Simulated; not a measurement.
# Cd_Al in AlN (P6_3mc), charge +1

Aim: the structure, spin and electronic states of Cd_Al in AlN (P6_3mc) with charge +1. The model is a cell of 72 host atoms with 1 Al taken out and 1 Cd put in.

Main program and level: unnamed code; plane-wave PAW DFT, r2SCAN; relaxation and single points of a defect supercell at fixed charge in a uniform background.

## Step 1: The structure

The cell holds 72 atoms: 35 Al, 36 N and 1 Cd. Its edges and angles: a = 9.320 Å, b = 9.320 Å, c = 9.956 Å, α = 90.0°, β = 90.0°, γ = 120.0°. It derives from AlN (space group P6_3mc). Nearest the centre at fractional (0.444, 0.556, 0.500): Cd34 at 0.00 Å, N11 at 1.89 Å, N43 at 1.89 Å, N35 at 1.89 Å, N40 at 1.90 Å, Al9 at 3.07 Å, Al13 at 3.07 Å, Al41 at 3.07 Å. The cell carries charge +1.

Structure file:

```xyz
72
Lattice="9.3196 0.0000 0.0000 -4.6598 8.0710 0.0000 0.0000 0.0000 9.9565" Properties=species:S:1:pos:R:3 pbc="T T T"
Al    1.5533    0.8968    2.4852
Al    0.0000    1.7936    4.9743
N     1.5533    0.8968    4.3848
N     0.0000    1.7936    1.8957
Al    1.5533    0.8968    7.4634
Al    0.0000    1.7936    9.9525
N     1.5533    0.8968    9.3631
N     0.0000    1.7936    6.8739
Al    0.0000    3.5871    2.4852
Al   -1.5533    4.4839    4.9743
N     0.0000    3.5871    4.3848
N    -1.5533    4.4839    1.8957
Al    0.0000    3.5871    7.4634
Al   -1.5533    4.4839    9.9525
N     0.0000    3.5871    9.3631
N    -1.5533    4.4839    6.8739
Al   -1.5533    6.2774    2.4852
Al   -3.1065    7.1742    4.9743
N    -1.5533    6.2774    4.3848
N    -3.1065    7.1742    1.8957
Al   -1.5533    6.2774    7.4634
Al   -3.1065    7.1742    9.9525
N    -1.5533    6.2774    9.3631
N    -3.1065    7.1742    6.8739
Al    4.6598    0.8968    2.4852
Al    3.1065    1.7936    4.9743
N     4.6598    0.8968    4.3848
N     3.1065    1.7936    1.8957
Al    4.6598    0.8968    7.4634
Al    3.1065    1.7936    9.9525
N     4.6598    0.8968    9.3631
N     3.1065    1.7936    6.8739
Al    3.1065    3.5871    2.4852
Cd    1.5533    4.4839    4.9743
N     3.1065    3.5871    4.3848
N     1.5533    4.4839    1.8957
Al    3.1065    3.5871    7.4634
Al    1.5533    4.4839    9.9525
N     3.1065    3.5871    9.3631
N     1.5533    4.4839    6.8739
Al    1.5533    6.2774    2.4852
Al    0.0000    7.1742    4.9743
N     1.5533    6.2774    4.3848
N     0.0000    7.1742    1.8957
Al    1.5533    6.2774    7.4634
Al    0.0000    7.1742    9.9525
N     1.5533    6.2774    9.3631
N     0.0000    7.1742    6.8739
Al    7.7663    0.8968    2.4852
Al    6.2130    1.7936    4.9743
N     7.7663    0.8968    4.3848
N     6.2130    1.7936    1.8957
Al    7.7663    0.8968    7.4634
Al    6.2130    1.7936    9.9525
N     7.7663    0.8968    9.3631
N     6.2130    1.7936    6.8739
Al    6.2130    3.5871    2.4852
Al    4.6598    4.4839    4.9743
N     6.2130    3.5871    4.3848
N     4.6598    4.4839    1.8957
Al    6.2130    3.5871    7.4634
Al    4.6598    4.4839    9.9525
N     6.2130    3.5871    9.3631
N     4.6598    4.4839    6.8739
Al    4.6598    6.2774    2.4852
Al    3.1065    7.1742    4.9743
N     4.6598    6.2774    4.3848
N     3.1065    7.1742    1.8957
Al    4.6598    6.2774    7.4634
Al    3.1065    7.1742    9.9525
N     4.6598    6.2774    9.3631
N     3.1065    7.1742    6.8739
```

Known beforehand: the electronic dielectric constant, (4.49, 4.49, 4.72), and the static one, (8.15, 8.15, 9.65), computed on the host (DFPT, PBEsol, on the r2SCAN cell), and a cell off the functional's own equilibrium shifts the ionic part.

The cell's shortest repeat is 9.3 Å.

## Step 2: Relaxing the atoms, r2SCAN

Random displacements of about 0.05 Å break the site symmetry at the start, so that the relaxation can reach a distorted minimum if there is one. Forces are taken at one point at (¼, ¼, ¼). The cell holds 1 electron fewer than the neutral one, with a uniform background that keeps it neutral on the whole.

The input, qp1.relax/input.yaml:

```yaml
crystal:
  lattice:
    - [3.10652185, 3.0e-08, 0.0]
    - [-1.55326095, 2.69032682, 0.0]
    - [0.0, 0.0, 4.97823886]
  atoms:
    - { symbol: Al, position: [0.66666667, 0.33333333, 0.49920333] }
    - { symbol: Al, position: [0.33333333, 0.66666667, 0.99920333] }
    - { symbol: "N", position: [0.66666667, 0.33333333, 0.88079667] }
    - { symbol: "N", position: [0.33333333, 0.66666667, 0.38079667] }
  supercell: [3, 3, 2]
  defects: [{ substitution: { at: 33, symbol: Cd } }]
total_charge: 1
basis:
  ecutwfc: 500
  xc_grid: 2
hamiltonian:
  xc: r2scan
  pseudopotentials: { kind: paw, paw: { folder: soft_1 } }
kpoints:
  mp_grid: { grid: [1, 1, 1], shift: [0.25, 0.25, 0.25] }
scf:
  occupations: { method: fixed }
  max_iter: 100
output:
  forces: true
  charged_corrections: { epsilon: [4.49, 4.49, 4.72], static_epsilon: [8.15, 8.15, 9.65] }
relax:
  f_tol: 0.02
  max_steps: 80
  random_displacement: { amplitude: 0.05, seed: 2454 }
checkpoint:
  write: "../qp1.relax.run"
  compress: false
  write_wavefunctions: true
  write_every: 100000
```

On the command line:

```
dft run input.yaml --threads 4 --pin off --max-ram 7536MiB --backend cpu --events-out ev --progress --plain --runs-dir out
```

Numbers of over 12 decimals in the logs are rounded to 6 here.

What it wrote:

```text
[... repeated set-up lines and file paths are left out, and long positions are rounded to six places ...]
Engine: dft, aarch64-unknown-linux-gnu
Pseudopotentials: kind: paw
Pseudopotential: Al, paw, valence charge 3, recommended cutoff 500 eV (meta_gga), soft_1/Al.paw
Pseudopotential: N, paw, valence charge 5, recommended cutoff 500 eV (meta_gga), soft_1/N.paw
Pseudopotential: Cd, paw, valence charge 20, recommended cutoff 500 eV (meta_gga), soft_1/Cd.paw
Functional definition: r2SCAN
  parameter k0 = 0.174
  parameter k1 = 0.065
  parameter a1 = 4.9479
  exchange = r2scan_x(k0 = k0, k1 = k1, a1 = a1)
  correlation = r2scan_c
Crystal: 72 atoms, lattice volume = 748.907 Å³
Basis set: ecut = 500 eV, 18913 PW (Γ), exchange–correlation on 144×144×150 points (8 copies of the dense FFT grid, shifted against one another)
Bands: 224, of which v1, the nominal top of the filled ones, is band 152 counted from 1 (151 counted from 0)
Symmetry: 1 space group operations
k-points: 1
Non-local potential: Al, projectors of the file, l = 0: 2, l = 1: 2, l = 2: 1
Non-local potential: N, projectors of the file, l = 0: 2, l = 1: 2, l = 2: 1
Non-local potential: Cd, projectors of the file, l = 0: 3, l = 1: 2, l = 2: 2, l = 3: 1
PAW form: soft (Blöchl's): semilocal exchange-correlation on the pseudo side does not see the compensation charge
PAW frozen core: Al, regenerated for the run's functional (the file was generated under x = pbe(κ = 0.804, μ = 0.219515), c = pbe(β = 0.066725))
PAW frozen core: N, regenerated for the run's functional (the file was generated under x = pbe(κ = 0.804, μ = 0.219515), c = pbe(β = 0.066725))
PAW frozen core: Cd, regenerated for the run's functional (the file was generated under x = pbe(κ = 0.804, μ = 0.219515), c = pbe(β = 0.066725))
PAW one-centre angular grid: Al, 302 points (default); XC on 160 Gauss nodes
PAW one-centre angular grid: N, 302 points (default); XC on 160 Gauss nodes
PAW one-centre angular grid: Cd, 590 points (default); XC on 160 Gauss nodes
Initial density: superposition of atomic densities (chi_scale 0.1, normalization cell, long waves kept (reshape's long-wave potential 0.44 eV rms))
Initial wavefunctions: pseudopotential atomic-orbital guess
Functional: x = r2scan, c = r2scan; τ floored in thin density (d = 2e-4 eV/Å³)
SCF iter   1: F=—  HF=-41190.294948 eV  |F-HF|=—  |Δ(HF+E_count)|=         —  Δρ=1.38e-1  dr2=1.86e2  dr2_τ=1.92e1  ethr=3.10e-3  ⟨swp⟩=5.0  Hψ=721  notcnv=0  defer=67
preconditioner: auto → Resta (q_TF=auto, 2.348 Å⁻¹)  ε∞=3.3  [insulator: Δε(μ)=0.039 eV  Ē_g=15.393 eV  n_scr=162 (ndim 8)  ℏωp=23.3 eV  f_vac=0.000  ε∞_Penn≈3.3]
SCF iter   2: F=—  HF=-41146.899002 eV  |F-HF|=—  |Δ(HF+E_count)|=    4.34e1  Δρ=5.19e-2  dr2=1.66e1  dr2_τ=4.09e0  ethr=3.10e-3  ⟨swp⟩=4.0  Hψ=395  notcnv=0  defer=68
SCF iter   3: F=—  HF=-41150.140062 eV  |F-HF|=—  |Δ(HF+E_count)|=    3.24e0  Δρ=3.44e-2  dr2=8.08e0  dr2_τ=6.50e-1  ethr=3.10e-3  ⟨swp⟩=2.0  Hψ=384  notcnv=0  defer=68
SCF iter   4: F=—  HF=-41151.415227 eV  |F-HF|=—  |Δ(HF+E_count)|=    1.28e0  Δρ=2.79e-2  dr2=7.55e0  dr2_τ=7.37e-1  ethr=2.66e-3  ⟨swp⟩=3.0  Hψ=385  notcnv=0  defer=68
SCF iter   5: F=—  HF=-41150.255718 eV  |F-HF|=—  |Δ(HF+E_count)|=    1.16e0  Δρ=1.20e-2  dr2=1.30e0  dr2_τ=5.63e-2  ethr=2.48e-3  ⟨swp⟩=3.0  Hψ=310  notcnv=0  defer=69
SCF iter   6: F=—  HF=-41150.157978 eV  |F-HF|=—  |Δ(HF+E_count)|=   9.77e-2  Δρ=1.36e-2  dr2=1.56e0  dr2_τ=1.03e-1  ethr=4.27e-4  ⟨swp⟩=3.0  Hψ=301  notcnv=0  defer=70
SCF iter   7: F=—  HF=-41150.086051 eV  |F-HF|=—  |Δ(HF+E_count)|=   7.19e-2  Δρ=6.66e-3  dr2=2.59e-1  dr2_τ=3.40e-2  ethr=4.27e-4  ⟨swp⟩=2.0  Hψ=233  notcnv=0  defer=70
SCF iter   8: F=—  HF=-41150.087778 eV  |F-HF|=—  |Δ(HF+E_count)|=   1.73e-3  Δρ=5.79e-3  dr2=2.22e-1  dr2_τ=4.51e-3  ethr=8.50e-5  ⟨swp⟩=2.0  Hψ=157  notcnv=0  defer=70
SCF iter   9: F=—  HF=-41150.082132 eV  |F-HF|=—  |Δ(HF+E_count)|=   5.65e-3  Δρ=5.80e-3  dr2=2.95e-1  dr2_τ=8.44e-3  ethr=7.32e-5  ⟨swp⟩=2.0  Hψ=157  notcnv=0  defer=68
SCF iter  10: F=—  HF=-41150.198059 eV  |F-HF|=—  |Δ(HF+E_count)|=   1.16e-1  Δρ=1.75e-2  dr2=2.83e0  dr2_τ=1.09e-1  ethr=7.32e-5  ⟨swp⟩=3.0  Hψ=267  notcnv=0  defer=70  recentre
[...]
SCF iter  91: F=—  HF=-41150.066095 eV  |F-HF|=—  |Δ(HF+E_count)|=   1.83e-4  Δρ=3.89e-3  dr2=1.19e-1  dr2_τ=4.36e-3  ethr=1.35e-6  ⟨swp⟩=1.0  Hψ=156  notcnv=0  defer=68
SCF iter  92: F=—  HF=-41150.066106 eV  |F-HF|=—  |Δ(HF+E_count)|=   1.09e-5  Δρ=3.48e-3  dr2=8.13e-2  dr2_τ=3.06e-3  ethr=1.35e-6  ⟨swp⟩=1.0  Hψ=156  notcnv=0  defer=68
SCF iter  93: F=—  HF=-41150.066242 eV  |F-HF|=—  |Δ(HF+E_count)|=   1.35e-4  Δρ=5.82e-3  dr2=2.55e-1  dr2_τ=7.40e-3  ethr=1.35e-6  ⟨swp⟩=1.0  Hψ=156  notcnv=0  defer=68  recentre
SCF iter  94: F=—  HF=-41150.066381 eV  |F-HF|=—  |Δ(HF+E_count)|=   1.40e-4  Δρ=1.31e-2  dr2=1.58e0  dr2_τ=5.42e-2  ethr=1.35e-6  ⟨swp⟩=1.0  Hψ=156  notcnv=0  defer=68
SCF iter  95: F=—  HF=-41150.066133 eV  |F-HF|=—  |Δ(HF+E_count)|=   2.48e-4  Δρ=6.59e-3  dr2=3.94e-1  dr2_τ=1.16e-2  ethr=1.35e-6  ⟨swp⟩=1.0  Hψ=156  notcnv=0  defer=68
SCF iter  96: F=—  HF=-41150.066149 eV  |F-HF|=—  |Δ(HF+E_count)|=   1.58e-5  Δρ=6.80e-3  dr2=4.00e-1  dr2_τ=1.37e-2  ethr=1.35e-6  ⟨swp⟩=1.0  Hψ=156  notcnv=0  defer=68
SCF iter  97: F=—  HF=-41150.066258 eV  |F-HF|=—  |Δ(HF+E_count)|=   1.09e-4  Δρ=1.23e-2  dr2=1.29e0  dr2_τ=4.59e-2  ethr=1.35e-6  ⟨swp⟩=1.0  Hψ=156  notcnv=0  defer=68  recentre
SCF iter  98: F=—  HF=-41150.066211 eV  |F-HF|=—  |Δ(HF+E_count)|=   4.73e-5  Δρ=1.16e-2  dr2=1.17e0  dr2_τ=4.17e-2  ethr=1.35e-6  ⟨swp⟩=1.0  Hψ=384  notcnv=0
SCF iter  99: F=—  HF=-41150.066085 eV  |F-HF|=—  |Δ(HF+E_count)|=   1.26e-4  Δρ=1.28e-3  dr2=1.24e-2  dr2_τ=4.89e-4  ethr=1.35e-6  ⟨swp⟩=1.0  Hψ=384  notcnv=0
SCF iter 100: F=—  HF=-41150.066088 eV  |F-HF|=—  |Δ(HF+E_count)|=   2.60e-6  Δρ=2.08e-3  dr2=2.95e-2  dr2_τ=1.07e-3  ethr=1.35e-6  ⟨swp⟩=1.0  Hψ=384  notcnv=0  recentre
Error: did not converge after 100 iterations: dr2 = 2.95e-2 (threshold 1.00e-5), under the density mixer `msr1`, which `scf.mixing.algorithm: auto` chose by the deck's other keys (type `scf.mixing.algorithm: msr1` to keep it); [...]
```

Elapsed: 1.7 min, on 4 threads of Arm Neoverse V1, shared host; peak memory 1.5 GiB.

The column dr2 measures how far the density is from self-consistency, as an energy; F and HF (Harris–Foulkes) agree once it is small.

Residual by cycle:

cycle, log10 residual and a bar from the least value:
```
        1        2.3 ##############################
       10        0.5 #################
       19       -1.5 ###
       28       -0.9 #######
       37       -0.8 ########
       46       -1.1 ######
       55        0.3 ################
       64       -1.0 #######
       73       -1.2 #####
       82       -1.9 
       91       -0.9 #######
      100       -1.5 ###
```

The run stopped without converging, so none of its numbers is a property of the system.

After 100 cycles the residual stands at 0.029, against 0.015 at cycle 51 and a least value of 0.0041. The cap of 100 cycles in the input ended the loop.

The program's message: “Error: did not converge after 100 iterations: dr2 = 2.95e-2 (threshold 1.00e-5), under the density mixer `msr1`, which `scf.mixing.algorithm: auto` chose by the deck's other keys (type `scf.mixing.alg …”

## Step 3: Geometry

Random displacements of about 0.05 Å break the site symmetry at the start, so that the relaxation can reach a distorted minimum if there is one. Forces are taken at one point at (¼, ¼, ¼). The cell holds 1 electron fewer than the neutral one, with a uniform background that keeps it neutral on the whole.

The mend: a small smearing, so that levels that cross can share an electron.

qp1.relax_smeared/input.yaml, as its differences from qp1.relax/input.yaml of step 2:

```diff
@@ -22,3 +22,3 @@
 scf:
-  occupations: { method: fixed }
+  occupations: { method: fermi_dirac, width: 0.01 }
   max_iter: 100
@@ -32,3 +32,3 @@
 checkpoint:
-  write: "../qp1.relax.run"
+  write: "../qp1.relax_smeared.run"
   compress: false
```

What it wrote:

```text
[...]
Crystal: 72 atoms, lattice volume = 748.907 Å³
Basis set: ecut = 500 eV, 18913 PW (Γ), exchange–correlation on 144×144×150 points (8 copies of the dense FFT grid, shifted against one another)
Bands: 224, of which v1, the nominal top of the filled ones, is band 152 counted from 1 (151 counted from 0)
Symmetry: 1 space group operations
k-points: 1
[...]
SCF iter   1: F=—  HF=-41190.301154 eV  |F-HF|=—  |Δ(HF+E_count)|=         —  Δρ=1.38e-1  dr2=1.85e2  dr2_τ=1.92e1  ethr=3.10e-3  ⟨swp⟩=6.0  Hψ=879  notcnv=0  defer=60
[...]
SCF iter  14: F=-41150.086743 eV  HF=-41150.086747 eV  |F-HF|=4.41e-6  |Δ(HF+E_count)|=   1.54e-6  Δρ=3.64e-5  dr2=8.05e-6  dr2_τ=5.22e-7  ethr=3.29e-9  ⟨swp⟩=3.0  Hψ=650  notcnv=0
SCF 1 converged in 14 iterations: F = -41150.086743 eV  dr2 = 8.05e-6
[...]
relax step   1: F+E_penalty+E_count = -41150.08674289 eV  Δ(F+E_penalty+E_count) = +0.000e0 eV  max|allowed force component| = 6.719e0 eV/Å  Δτ_max = 0.0000 Å  (14 SCF iters, dr2 threshold 1.00e-5 eV, accepted)
[... the SCF cycles and remarks between the steps are left out from here to the last step ...]
relax step   2: F+E_penalty+E_count = -41153.80223721 eV  Δ(F+E_penalty+E_count) = -3.715e0 eV  max|allowed force component| = 2.403e0 eV/Å  Δτ_max = 0.1662 Å  (10 SCF iters, dr2 threshold 1.00e-4 eV, accepted)
relax step   3: F+E_penalty+E_count = -41154.68765030 eV  Δ(F+E_penalty+E_count) = -8.854e-1 eV  max|allowed force component| = 1.193e0 eV/Å  Δτ_max = 0.2000 Å  (12 SCF iters, dr2 threshold 1.00e-4 eV, accepted)
relax step   4: F+E_penalty+E_count = -41154.86490661 eV  Δ(F+E_penalty+E_count) = -1.773e-1 eV  max|allowed force component| = 2.194e-1 eV/Å  Δτ_max = 0.1591 Å  (12 SCF iters, dr2 threshold 1.00e-4 eV, accepted)
relax step   5: F+E_penalty+E_count = -41154.81777675 eV  Δ(F+E_penalty+E_count) = +4.713e-2 eV  max|allowed force component| = 6.862e-1 eV/Å  Δτ_max = 0.0801 Å  (13 SCF iters, dr2 threshold 3.01e-6 eV, rejected (line search))
relax step   6: F+E_penalty+E_count = -41154.87856620 eV  Δ(F+E_penalty+E_count) = -1.366e-2 eV  max|allowed force component| = 4.131e-2 eV/Å  Δτ_max = 0.0189 Å  (14 SCF iters, accepted)
relax step   7: F+E_penalty+E_count = -41154.87923545 eV  Δ(F+E_penalty+E_count) = -6.693e-4 eV  max|allowed force component| = 2.117e-2 eV/Å  Δτ_max = 0.0029 Å  (11 SCF iters, accepted)
relax step   8: F+E_penalty+E_count = -41154.87915793 eV  Δ(F+E_penalty+E_count) = +7.752e-5 eV  max|allowed force component| = 4.156e-2 eV/Å  Δτ_max = 0.0123 Å  (11 SCF iters, rejected (line search))
SCF iter   1: F=—  HF=-41154.880310 eV  |F-HF|=—  |Δ(HF+E_count)|=         —  Δρ=1.29e-3  dr2=1.57e-2  dr2_τ=7.00e-3  ethr=1.57e-4  ⟨swp⟩=4.0  Hψ=471  notcnv=0  defer=5
[...]
SCF iter  13: F=-41154.879671 eV  HF=-41154.879671 eV  |F-HF|=2.51e-8  |Δ(HF+E_count)|=   1.22e-8  Δρ=1.23e-6  dr2=3.02e-8  dr2_τ=7.95e-10  ethr=3.29e-11  ⟨swp⟩=2.0  Hψ=541  notcnv=0
SCF 9 converged in 13 iterations: F = -41154.879671 eV  dr2 = 3.02e-8
relax step   9: F+E_penalty+E_count = -41154.87967106 eV  Δ(F+E_penalty+E_count) = -4.356e-4 eV  max|allowed force component| = 3.602e-3 eV/Å  Δτ_max = 0.0061 Å  (13 SCF iters, accepted)
NSCF: frozen V_eff on 1 k-points
the band table was solved once a step of the walk had ended and its energy, with any forces and stress, was formed, with the checks that follow a solve (1043 applications of the Hamiltonian). They found nothing against the state; [...]
iter 1 solved again at ethr=8.69e-12 eV; its pass at ethr=3.10e-3 eV (dr2=2.64e-8 eV) is discarded
[...]
SCF iter   3: F=-41154.879671 eV  HF=-41154.879671 eV  |F-HF|=4.27e-8  |Δ(HF+E_count)|=   7.09e-9  Δρ=1.64e-6  dr2=4.87e-8  dr2_τ=1.52e-9  ethr=8.69e-12  ⟨swp⟩=2.0  Hψ=418  notcnv=0
SCF 10 converged in 3 iterations: F = -41154.879671 eV  dr2 = 4.87e-8
[...]
SCF converged after 3 iterations
Free energy (F): -41154.879671 eV
[...]
Internal energy: -41154.854794 eV  (E = F + TS)
E sigma→0 (E₀):  -41154.867232 eV
Entropy (-TS):   -0.024877 eV (-0.346 meV/atom)
Fermi energy:    7.186176 eV
[...]
--- Forces (eV/Å), atoms counted from 1 ---
  atom   1  Al    -0.00024666     0.00100689     0.00009988
  atom   2  Al    -0.00076017     0.00137585    -0.00215594
  [... 6 atoms left out ...]
  atom   9  Al    -0.00169564     0.00158032    -0.00044136
  [... 1 atom left out ...]
  atom  11  N      0.00165503     0.00142112    -0.00295326
  [... 1 atom left out ...]
  atom  13  Al     0.00156071    -0.00041521     0.00049044
  [... 20 atoms left out ...]
  atom  34  Cd    -0.00095350     0.00025234    -0.00094811
  atom  35  N      0.00247896    -0.00205140     0.00003485
  [... 1 atom left out ...]
  atom  37  Al    -0.00064889     0.00120026     0.00225237
  [... 2 atoms left out ...]
  atom  40  N      0.00354180     0.00070251    -0.00165666
  atom  41  Al    -0.00195027    -0.00102541     0.00008756
  [... 1 atom left out ...]
  atom  43  N     -0.00084360    -0.00242458     0.00049983
  [... 1 atom left out ...]
  atom  45  Al     0.00212901    -0.00023759    -0.00027037
  [... 27 atoms left out ...]
  max |Σ_I F_I| component: 3.58e-2 eV/Å
--- Charged-cell corrections in eV (Makov–Payne, q = +1.000 e, ε = [8.150, 8.150, 9.650]) ---
  F (periodic)     = -41154.879671  (uncorrected; the corrections below are reported, never added to it)
  E_corr1          = +0.262777  (monopole, q²α_M/2ε̄L, of the cell on which ε is isotropic)
  F Makov-Payne    = -41154.616894  (F + E_corr1; no measured alignment; for a localised charge, not one spread in a band: unchecked)
  no potential alignment in this run, which stands beside a crystal: run the host's input off dft write-host-input, and read the two finished runs by dft place-levels (neither reads a slab, a wire or a sheet, whose cell leaves a vacuum)
--- Band table (eV) ---
[...]
--- Relaxed structure (9 steps of the walk, 7 accepted, 0 SCFs on fresh bases) ---
  F+E_penalty+E_count = -41154.87967106 eV   max|allowed force component| = 3.602e-3 eV/Å
  atoms:
    - { symbol: Al, position: [0.222349, 0.110101, 0.248677] }
    - { symbol: Al, position: [0.106949, 0.216406, 0.500515] }
    [... 6 atoms left out ...]
    - { symbol: Al, position: [0.218238, 0.440663, 0.245186] }
    [... 1 atom left out ...]
    - { symbol: N, position: [0.191969, 0.426927, 0.433246] }
    [... 1 atom left out ...]
    - { symbol: Al, position: [0.215860, 0.441217, 0.753655] }
    [... 20 atoms left out ...]
    - { symbol: Cd, position: [0.443331, 0.557263, 0.496574] }
    - { symbol: N, position: [0.569331, 0.430518, 0.431434] }
    [... 1 atom left out ...]
    - { symbol: Al, position: [0.557920, 0.442026, 0.752879] }
    [... 2 atoms left out ...]
    - { symbol: N, position: [0.443720, 0.557041, 0.715546] }
    - { symbol: Al, position: [0.559394, 0.781848, 0.244978] }
    [... 1 atom left out ...]
    - { symbol: N, position: [0.573487, 0.808953, 0.433417] }
    [... 1 atom left out ...]
    - { symbol: Al, position: [0.559105, 0.784489, 0.753920] }
    [... 27 atoms left out ...]
```

It took 3.1 min on 4 threads; peak memory 1.7 GiB; 12 min of CPU time.

Relaxation path:

| step | energy less that of the first step (eV) | largest force component (eV/Å) |
| --- | --- | --- |
| 1 | 0.0000 | 6.7193 |
| 2 | -3.7155 | 2.4032 |
| 3 | -4.6009 | 1.1932 |
| 4 | -4.7782 | 0.2194 |
| 5 | -4.7310 | 0.6862 |
| 6 | -4.7918 | 0.0413 |
| 7 | -4.7925 | 0.0212 |
| 8 | -4.7924 | 0.0416 |
| 9 | -4.7929 | 0.0036 |

Relaxation steps 5, 8 were tried and not accepted.

The atoms that moved most (Å, from the sites as typed, ahead of the random displacement, the mean shift of all atoms taken out):

| atom | dx | dy | dz | length |
| --- | --- | --- | --- | --- |
| N43 | 0.019 | 0.252 | -0.067 | 0.262 |
| N11 | -0.203 | -0.141 | -0.069 | 0.257 |
| N40 | -0.017 | 0.013 | 0.253 | 0.253 |
| N35 | 0.190 | -0.112 | -0.087 | 0.237 |
| Al45 | -0.001 | 0.055 | 0.045 | 0.071 |
| Al13 | -0.047 | -0.025 | 0.043 | 0.068 |
| Al33 | 0.031 | -0.020 | -0.052 | 0.064 |
| Al41 | 0.014 | 0.034 | -0.044 | 0.057 |

The largest force component ends at 0.0036 eV/Å, within the tolerance of 0.02 eV/Å. The energy fell by 4.79 eV, counted from the randomly displaced start.

Neighbours of Cd34 at the end:

| atom | distance (Å) |
| --- | --- |
| N11 | 2.125 |
| N43 | 2.127 |
| N35 | 2.141 |
| N40 | 2.180 |
| N36 | 3.022 |
| Al41 | 3.092 |
| Al9 | 3.093 |
| Al42 | 3.118 |
| Al10 | 3.119 |
| Al33 | 3.124 |
| Al13 | 3.150 |
| Al45 | 3.151 |
| Al37 | 3.155 |
| Al66 | 3.155 |
| Al2 | 3.156 |
| Al58 | 3.156 |

(Part 1 of 2 ends here.)

[Logs are printed without paths, hosts, clocks, repeated set-up lines and the standing remarks that a program may print on its own settings, such as how far it seeks lower states.]

[Hosts, paths, dates, database ids (printed as entryN), source tags and the programs' standing remarks are cut or masked in the printed files.]

[A defect's name tells the site on which it was built; relaxed atoms can leave that site.]

[For some hosts the program warned that the k-mesh of the response run may be too coarse for force constants and the static dielectric constant; such warnings are not shown here.]
